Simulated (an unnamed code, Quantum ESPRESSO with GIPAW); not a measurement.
## Shieldings and field gradients in NaHF2

Aim: the magnetic shielding tensor of every site in NaHF2 and the field gradients at its nuclei.

Method: DFT, PBE, plane-wave PAW (pslibrary 1.0.0 recipes), scalar-relativistic, GIPAW; a patched development version of the program, in Quantum ESPRESSO with GIPAW 8.0dev (patched build).

### Step 1. Set-up

The structure is trigonal, space group R-3m (No. 166). Conventional cell: a = 3.474 Å, b = 3.474 Å, c = 13.750 Å, α = 90.00°, β = 90.00°, γ = 120.00°. Nearest to Na lie 6 F at 2.32 Å. F has 1 H at 1.13 Å and 3 Na at 2.32 Å nearest. H has 2 F at 1.13 Å nearest. Farther neighbours and most contacts between anions are not listed.

The cell is an entry of the Crystallography Open Database; it need not be the form that is stable at ambient conditions.

A relaxation of the hydrogen atoms beforehand (unnamed code) moved none by more than 0.003 Å.

### Step 2. Ground state

First the ground state. The response equations take the occupied wavefunctions as exact, so conv_thr is set much tighter than for an energy. No empty states are asked for: the response is solved without them. The D3 switch adds an energy alone and leaves the states untouched. The mesh has a spacing of 0.36 Å⁻¹ at most. The PAW files were made with ld1.x from the pslibrary 1.0.0 recipes, with GIPAW reconstruction switched on.

The input, scf.in:

```
&control
  calculation = 'scf'
  prefix = 'x'
  outdir = './tmp/'
  pseudo_dir = './'
/
&system
  ibrav = 0
  nat = 4
  ntyp = 3
  ecutwfc = 75
  ecutrho = 450
  nbnd = 12
  vdw_corr = 'grimme-d3'
  dftd3_version = 4
/
&electrons
  conv_thr = 1.0d-10
  mixing_beta = 0.7
  electron_maxstep = 100
/
ATOMIC_SPECIES
  Na 22.990 Na.pbe-spn-kjpaw_psl.1.0.0-gipaw.UPF
  F 18.998 F.pbe-n-kjpaw_psl.1.0.0-gipaw.UPF
  H 1.008 H.pbe-kjpaw_psl.1.0.0-gipaw.UPF
CELL_PARAMETERS angstrom
  1.73700000 1.00285742 4.58333333
  -1.73700000 1.00285742 4.58333333
  0.00000000 -2.00571484 4.58333333
ATOMIC_POSITIONS crystal
  Na 0.00000000 0.00000000 0.00000000
  F 0.58240000 0.58240000 0.58240000
  F 0.41760000 0.41760000 0.41760000
  H 0.50000000 0.50000000 0.50000000
K_POINTS automatic
  6 6 6 0 0 0
```

On the command line:

```sh
> mpirun -np 2 pw.x -nk 2 -in scf.in > scf.out
```

Log:

```text
using ibrav=0 with symmetry is DISCOURAGED, use correct ibrav instead

     bravais-lattice index     =            0
     lattice parameter (alat)  =       9.4543  a.u.
     unit-cell volume          =     323.2722 (a.u.)^3
     number of atoms/cell      =            4
     number of atomic types    =            3
     number of electrons       =        24.00
     number of Kohn-Sham states=           12
     kinetic-energy cutoff     =      75.0000  Ry
     charge density cutoff     =     450.0000  Ry
     scf convergence threshold =      1.0E-10
     mixing beta               =       0.7000
     number of iterations used =            8  plain     mixing
     Exchange-correlation= SLA-PW-PBX-PBC
                           (   1   4   3   4   0   0   0)
[...]
Na                9.00    22.99000     Na( 1.00)
     F                 7.00    18.99800     F ( 1.00)
     H                 1.00     1.00800     H ( 1.00)

     12 Sym. Ops., with inversion, found
[...]
DFT-D3 Dispersion Correction (3-body terms):
       Reference C6 values for interpolation:

         atom   Coordination number   C6
         H          0.912             6.05
         H          0.000            15.18
         F          0.000            19.38
         F          0.998            14.27
         Na         0.000          3216.06
         Na         0.968           372.21

       Values used:

         atom   Coordination number  R0_AB[au]  C6      C8
         Na        10.597            3.504    372.21  48432.19
         F          3.779            2.173     14.27    244.15
         F          3.779            2.173     14.27    244.15
         H          1.896            2.062      6.05     73.18

         Molecular C6 ( Ry / a.u.^6 ) =       752.15

     number of k points=    32
[...]
Dense  grid:    52133 G-vectors     FFT dimensions: (  64,  64,  64)

     Smooth grid:    28349 G-vectors     FFT dimensions: (  54,  54,  54)

     Initial potential from superposition of free atoms

     starting charge      23.9937, renormalised to      24.0000
     Starting wfcs are   14 randomized atomic wfcs

     Self-consistent Calculation

     iteration #  1     ecut=    75.00 Ry     beta= 0.70
     Davidson diagonalization with overlap
     ethr =  1.00E-02,  avg # of iterations =  2.0

     total energy              =    -229.33385267 Ry
     estimated scf accuracy    <       0.36455690 Ry

     iteration #  2     ecut=    75.00 Ry     beta= 0.70
     Davidson diagonalization with overlap
     ethr =  1.52E-03,  avg # of iterations =  3.5

     total energy              =    -229.46384477 Ry
     estimated scf accuracy    <       0.30431168 Ry

     iteration #  3     ecut=    75.00 Ry     beta= 0.70
     Davidson diagonalization with overlap
     ethr =  1.27E-03,  avg # of iterations =  2.0

     total energy              =    -229.51568880 Ry
     estimated scf accuracy    <       0.00352224 Ry

[...]
total energy              =    -229.51883116 Ry
[...]
iteration # 10     ecut=    75.00 Ry     beta= 0.70
     Davidson diagonalization with overlap
     ethr =  8.56E-11,  avg # of iterations =  2.0

     total energy              =    -229.51883117 Ry
     estimated scf accuracy    <          1.8E-09 Ry

     iteration # 11     ecut=    75.00 Ry     beta= 0.70
     Davidson diagonalization with overlap
     ethr =  7.44E-12,  avg # of iterations =  2.6

     End of self-consistent calculation
     [one-electron energies left out]

!    total energy              =    -229.51883117 Ry
     total all-electron energy =      -725.962699 Ry
     estimated scf accuracy    <          1.6E-11 Ry

     The total energy is the sum of the following terms:
     one-electron contribution =    -136.53749204 Ry
     hartree contribution      =      79.93700334 Ry
     xc contribution           =     -34.80650474 Ry
     ewald contribution        =    -100.57710293 Ry
     DFT-D3 Dispersion         =      -0.02314654 Ry
     one-center paw contrib.   =     -37.51158825 Ry

     convergence has been achieved in  11 iterations
[...]
JOB DONE.
```

It converged in 11 cycles to an estimated accuracy of 2e-11 Ry, on 32 irreducible k-points.

### Step 3. Magnetic response

A uniform field breaks periodicity, so gipaw.x applies it as a wave of small q and takes the limit. It solves for the first-order states, builds the induced current and gets the field at each nucleus by Biot–Savart; the PAW spheres add what the smooth waves miss near the nuclei. pawproj makes the reconstruction use the PAW data sets' own projectors.

The input, nmr.in:

```
&inputgipaw
  job = 'nmr'
  prefix = 'x'
  tmp_dir = './tmp/'
  restart_mode = 'from_scratch'
  verbosity = 'low'
  q_gipaw = 0.01
  spline_ps = .true.
  conv_threshold = 1.0d-14
  use_nmr_macroscopic_shape = .true.
  pawproj(1) = .true.
  pawproj(2) = .true.
  pawproj(3) = .true.
/
```

On the command line:

```sh
> mpirun -np 2 gipaw.x -nk 2 -in nmr.in > nmr.out
```

Log:

```text
[banner, memory and clock lines left out]
[a note of our patched build left out]

     Parallelizing q-star over 1 images

     IMPORTANT: XC functional enforced from input :
     Exchange-correlation= PBE
                           (   1   4   3   4   0   0   0)
     Any further DFT definition will be discarded
     Please, verify this is what you really want
[...]
projs nearly linearly dependent: l=0  n1,n2= 1, 2  s=  0.99968852
[...]
WARNING: some symmetry operations do not permute x, y and z, so the susceptibility and the shape term are
     wrong: all shieldings move alike (in wurtzite BN nosym gave 13 and 6 ppm more at 3 and 6 points an axis).
     Run pw.x with nosym, and raise the mesh until the susceptibility stays

     alpha_pv=     93.1293 eV

     spline_ps is .false., expect some extrapolation errors

     q-space interpolation up to    90.00 Rydberg

     GIPAW job: nmr
     NMR macroscopic correction: yes
             0.6667          0.0000          0.0000
             0.0000          0.6667          0.0000
             0.0000          0.0000          0.6667
[...]
Computing the magnetic susceptibility     isolve=0    ethr=  0.1000E-13
     Starting from scratch
     k-point #    1 of    16      pool #  1
[...]
End of magnetic susceptibility calculation

     f-sum rule (1st term):
           -18.5779          0.0000          0.0000
            -0.0000        -18.5779          0.0000
            -0.0000         -0.0000        -18.6273

     f-sum rule (2nd term):
            -1.1662          0.0000          0.0000
             0.0000         -1.1662          0.0000
             0.0000          0.0000         -1.1169

     f-sum rule (should be   -19.7427):
           -19.7441          0.0000          0.0000
            -0.0000        -19.7441          0.0000
            -0.0000         -0.0000        -19.7442

[... susceptibilities left out ...]
     Contributions to the NMR chemical shifts: -------------------------------

     Macroscopic shape contribution in ppm:                    5.77
             5.8627         -0.0000          0.0000
             0.0000          5.8627          0.0000
             0.0000          0.0000          5.5871

     Core contribution in ppm:

     Atom  1  Na  pos: (  0.000000  0.000000  0.000000)  core sigma:         377.27
     Atom  2  F   pos: (  0.000000  0.000000  1.600645)  core sigma:         306.42
     Atom  3  F   pos: (  0.000000  0.000000  1.147715)  core sigma:         306.42
     Atom  4  H   pos: (  0.000000  0.000000  1.374180)  core sigma:           0.00

     Bare contribution in ppm:

     Atom  1  Na  pos: (  0.000000  0.000000  0.000000)  bare sigma:         126.72
[...]
Atom  2  F   pos: (  0.000000  0.000000  1.600645)  bare sigma:         103.42
[...]
Atom  3  F   pos: (  0.000000  0.000000  1.147715)  bare sigma:         103.42
[...]
Atom  4  H   pos: (  0.000000  0.000000  1.374180)  bare sigma:           6.69
[...]
Diamagnetic contribution in ppm:

     Atom  1  Na  pos: (  0.000000  0.000000  0.000000)  dia sigma:         108.51
[...]
Atom  2  F   pos: (  0.000000  0.000000  1.600645)  dia sigma:          43.22
[...]
Atom  3  F   pos: (  0.000000  0.000000  1.147715)  dia sigma:          43.22
[...]
Atom  4  H   pos: (  0.000000  0.000000  1.374180)  dia sigma:           0.74
[...]
Paramagnetic contribution in ppm:

     Atom  1  Na  pos: (  0.000000  0.000000  0.000000)  para sigma:         608.44
[...]
Atom  2  F   pos: (  0.000000  0.000000  1.600645)  para sigma:         206.33
[...]
Atom  3  F   pos: (  0.000000  0.000000  1.147715)  para sigma:         206.33
[...]
Atom  4  H   pos: (  0.000000  0.000000  1.374180)  para sigma:           0.00
[...]
Paramagnetic US occ-occ contribution in ppm:

     Atom  1  Na  pos: (  0.000000  0.000000  0.000000)  para_oo sigma:          -2.66
[...]
Atom  2  F   pos: (  0.000000  0.000000  1.600645)  para_oo sigma:          -1.28
[...]
Atom  3  F   pos: (  0.000000  0.000000  1.147715)  para_oo sigma:          -1.28
[...]
Atom  4  H   pos: (  0.000000  0.000000  1.374180)  para_oo sigma:           0.00
[...]
Paramagnetic US L_R Q_R contribution in ppm:

     Atom  1  Na  pos: (  0.000000  0.000000  0.000000)  para_lq sigma:        -668.07
[...]
Atom  2  F   pos: (  0.000000  0.000000  1.600645)  para_lq sigma:        -302.15
[...]
Atom  3  F   pos: (  0.000000  0.000000  1.147715)  para_lq sigma:        -302.15
[...]
Atom  4  H   pos: (  0.000000  0.000000  1.374180)  para_lq sigma:           0.00
[...]
Total NMR chemical shifts in ppm: ---------------------------------------
     (adopting the Simpson convention for anisotropy and asymmetry)-----------

     Atom  1  Na  pos: (  0.000000  0.000000  0.000000)  Total sigma:         555.97
           559.3837         -0.0000         -0.0000
             0.0000        559.3837         -0.0000
            -0.0000         -0.0000        549.1488

     Na      1    anisotropy:    -10.23    eta:    0.0000
[...]
Atom  2  F   pos: (  0.000000  0.000000  1.600645)  Total sigma:         361.72
           322.5168         -0.0000         -0.0000
             0.0000        322.5168         -0.0000
            -0.0000         -0.0000        440.1361

     F       2    anisotropy:    117.62    eta:    0.0000
[...]
Atom  3  F   pos: (  0.000000  0.000000  1.147715)  Total sigma:         361.72
[... its tensor is left out ...]
     Atom  4  H   pos: (  0.000000  0.000000  1.374180)  Total sigma:          13.20
            -3.4705          0.0000          0.0000
             0.0000         -3.4705         -0.0000
             0.0000         -0.0000         46.5440

     H       4    anisotropy:     50.01    eta:    0.0000
[...]
```

The f-sum rule is met to 0.0015 of 19.7 (0.008 %). Converged shieldings require that this miss be small, but a small miss does not prove them. gipaw.x warns that with these symmetry operations the susceptibility and the shape term are unreliable; the other terms are not touched.

From the symmetric part of each tensor, with principal values σ11 ≤ σ22 ≤ σ33: σ_iso is their mean, the span is σ33 − σ11 and the skew 3(σ_iso − σ22)/span. (gipaw.x prints an anisotropy in another convention.)

| site | atom no. | atoms in cell | σ_iso (ppm) | span (ppm) | skew |
| --- | --- | --- | --- | --- | --- |
| Na | 1 | 1 | 550.2 | 10.0 | -1.00 |
| F | 2 | 2 | 356.0 | 117.9 | 1.00 |
| H | 4 | 1 | 7.43 | 50.29 | 1.00 |

The printed totals hold a macroscopic shape term of 5.8 ppm, which is taken off the shieldings here and below (some reference lines add a sphere's term back, as they say). It is the term of a spherical sample, from the valence susceptibility, a rough estimate, since the susceptibility converges slowly and lacks part of the PAW terms, above all in hexagonal and trigonal cells. Differences within the crystal don't depend on it, but shieldings of different compounds can't be compared to better than a few ppm without it.

An axis of order three or more runs through Na, F and H, so two principal values coincide and the skew is ±1. In this run the largest span is that of F (site symmetry 3m), with principal values 316.7, 316.7 and 434.5 ppm. On F the most shielded direction lies along its short bond to H: a field along the bond can't mix the bonding orbital with those across it, so the paramagnetic term is smallest there.

### Step 4. Quadrupolar couplings

23Na and 2H have a quadrupole moment, which couples to the field gradient and broadens the lines. The gradient is a property of the ground-state density and needs no response; it is taken from a second code that counts the whole PAW charge. C_Q = eQV_zz/h, with Q = 0.104 barn for 23Na, 0.00285783 barn for 2H.

This step: DFT, PBE, plane-wave PAW, default files (PAW set soft_2), scalar-relativistic, field gradients (unnamed code), on the same atoms.

The input, input.yaml:

```yaml
crystal:
  lattice:
    - [1.737, 1.0028574176, 4.5833333333]
    - [-1.737, 1.0028574176, 4.5833333333]
    - [0.0, -2.0057148352, 4.5833333333]
  atoms:
    - { symbol: Na, position: [0.0, 0.0, 0.0] }
    - { symbol: F, position: [0.5824, 0.5824, 0.5824] }
    - { symbol: F, position: [0.4176, 0.4176, 0.4176] }
    - { symbol: H, position: [0.5, 0.5, 0.5] }
kpoints:
  mp_grid: { grid: [6, 6, 6] }
scf:
  occupations: { method: fixed }
hamiltonian:
  xc: pbe
output:
  forces: false
  stress: false
  efg: { quadrupole_moments_barn: { Na: 0.104, H: 0.00285783 } }
  write_density: true
  write_potential: true
  elf: true
  volumetric_format: npy
```

On the command line:

```sh
> dft run input.yaml --threads 2 --pin off --max-ram 4096MiB --backend cpu --events-out ev --progress --plain --runs-dir out
```

Log:

```text
[... set-up, SCF cycles and energies left out ...]
--- PAW observables at the nuclei: V_zz in 10²¹ V/m², potentials from the cell's mean, atoms counted from 1 ---
  atom   1  Na V_zz =    +0.471252   η = 0.0000   by run symmetry: allowed   C_q = +1.1851 MHz
  atom   2  F  V_zz =   +10.008080   η = 0.0000   by run symmetry: allowed
  atom   3  F  V_zz =   +10.008080   η = 0.0000   by run symmetry: allowed
  atom   4  H  V_zz =    +1.052656   η = 0.0000   by run symmetry: allowed   C_q = +0.0727 MHz
--- Band table (eV; the first three rows and the last of 32) ---
  k-point 0: bands = ["-48.2737", "-22.2345", "-21.1365", "-20.1657", "-20.1657", "-19.9535", "-6.6859", "-2.2272", "-2.2272", "-1.9391", "-1.9391", "-1.8617", "5.2498", "11.5538", "12.7503", "15.9833"]
  k-point 1: bands = ["-48.2726", "-22.2388", "-21.0889", "-20.1701", "-20.1492", "-20.0028", "-6.6026", "-2.5395", "-2.2676", "-2.0758", "-1.9622", "-1.8431", "5.9685", "11.7317", "13.0837", "15.0163"]
  k-point 2: bands = ["-48.2705", "-22.2473", "-20.9770", "-20.1787", "-20.1475", "-20.0865", "-6.4293", "-3.0825", "-2.3479", "-2.2025", "-2.0081", "-1.9513", "7.6790", "11.6812", "13.0703", "13.8181"]
  k-point 31: bands = ["-48.2737", "-22.2176", "-21.0548", "-20.1657", "-20.1657", "-20.0960", "-6.1017", "-2.7842", "-2.4317", "-2.4317", "-1.7146", "-1.7146", "7.0070", "8.1073", "14.7933", "17.5338"]

[the lines on potentials at the nuclei are left out]
```

It took 1.1 s on 2 threads; peak memory 0.38 GiB.

The same from gipaw.x, job efg, which warns that it leaves out the neighbours' augmentation charge. V_zz in 10²¹ V/m²:

```
site  unnamed  gipaw.x  η_Q, first  η_Q, second
  Na   0.471    0.102        0.00         0.00
   F  10.008   10.189        0.00         0.00
   H   1.053    5.133        0.00         0.00
```

Among gradients over 0.05 the ratio is farthest from one on H, by 388 %; the first column is used below.

Among nuclei of half-integer spin the second-order effect is largest for 23Na on Na (spin 3/2, C_Q 1.19 MHz): at 9.4 T it moves the centre of gravity of the MAS line by -3.1 ppm from δ_iso, and by a quarter of that at twice the field, by δ_Q = −(3/40)(C_Q/ν0)²(1 + η²/3)[I(I+1) − 3/4]/[I²(2I−1)²] × 10⁶ ppm with ν0 = 105.9 MHz.

### Step 5. Sites, surroundings and shifts

Covalently bonded atoms count as neighbours within 1.18 times the sum of their radii. Otherwise a cation's neighbours lie within 1.2 times its shortest bond (1.3 for large cations, each anion's radius taken off where they differ), and an anion's are the cations that count it.

| site | atom no. | atoms in cell | surroundings | bonds (Å) | σ_iso (ppm) | C_Q (MHz) | η_Q |
| --- | --- | --- | --- | --- | --- | --- | --- |
| Na | 1 | 1 | NaF6 | 2.316 | 550.2 | 1.19 | 0.00 |
| F | 2 | 2 | bound to H and 3 Na | 1.13 to 2.32 | 356.0 | - | - |
| H | 4 | 1 | centred between two F | 1.133 | 7.43 | 0.073 | 0.00 |

Simulated spectrum: 19F MAS at 62.5 kHz, 16.4 T (657.3 MHz), lines broadened by 2 ppm; the axis counts ppm from the isotropic position of F, as −Δσ; rigid lattice, with dipolar and J couplings left out. Lines over 1.5 % of the strongest (ppm: area): 95.1: 0.05, 0.0: 1.00, -95.1: 0.04. Spinning sidebands lie 95.1 ppm apart.

Simulated spectrum: 23Na fast MAS, 11.7 T (131.8 MHz), central transition to second order, lines broadened by 0.8 ppm; the axis counts ppm from the isotropic position of Na, as −Δσ; rigid lattice, with dipolar and J couplings and satellite transitions left out.

offset (ppm), intensity and a bar:
```
     2.65       0.00 
     2.31       0.00 
     1.96       0.01 
     1.62       0.01 
     1.30       0.01 
     0.96       0.02 
     0.62       0.02 #
     0.30       0.04 #
    -0.04       0.10 ###
    -0.39       0.37 ###########
    -0.70       0.81 ########################
    -1.00       1.00 ##############################
    -1.05       1.00 ##############################
    -1.39       0.86 ##########################
    -1.74       0.74 ######################
    -2.05       0.71 #####################
    -2.40       0.75 ######################
    -2.74       0.84 #########################
    -2.85       0.85 ##########################
    -3.06       0.80 ########################
    -3.40       0.47 ##############
    -3.74       0.22 #######
    -4.06       0.14 ####
    -4.40       0.12 ###
    -4.75       0.09 ###
    -5.09       0.05 ##
    -5.41       0.02 #
    -5.75       0.01 
    -6.10       0.01 
    -6.41       0.00 
    -6.76       0.00 
    -7.10       0.00 
    -7.42       0.00 
    -7.76       0.00 
    -8.10       0.00 
    -8.42       0.00
```

Most prominent maxima (ppm: height): -1.00: 1.00, -2.85: 0.85.

### Step 6. What came out

| Item | Value |
| --- | --- |
| 19F shielding without shape term | 356.0 ppm |
| 23Na shielding without shape term | 550.2 ppm |
| 23Na size of C_Q | 1.19 MHz |
| 1H shielding without shape term | 7.43 ppm |
| 2H size of C_Q | 0.073 MHz |

**Reading.** 19F has one site (bound to H and 3 Na), with isotropic shielding 356.0 ppm (shape term left out). A shift needs a reference, δ = σ_ref − σ, fixed on measured compounds; for 19F of this kind at this level too few were at hand, or they scattered too widely about a line, so none is given. No sound run at another cutoff or mesh is at hand, so convergence rests on the f-sum rule and on experience with these files. Hydrogen's values are less sure: spans of ¹H carry errors of some ppm on PAW files, the bulk susceptibility matters on its narrow scale, and it is treated as a fixed classical nucleus at 0 K. This build of gipaw.x prints that it is not audited and that its numbers are no references by themselves. It also reports spline_ps as false although the input sets it; why was not traced. 1 further run of this session failed or came with warnings and is not shown (1 stopped by an error).

[Banner, clock, file and message-heading lines were taken out of the pw.x and gipaw.x logs.]

[Logs are printed without paths, hosts, clocks, repeated set-up lines and the standing remarks that a program may print on its own settings, such as how far it seeks lower states.]

[Hosts, paths, dates, database ids (printed as entryN), source tags and the programs' standing remarks are cut or masked in the printed files.]

[Where no reference line passes its bar on scatter, no shift is given, so a measured shift of this compound may stand uncompared.]
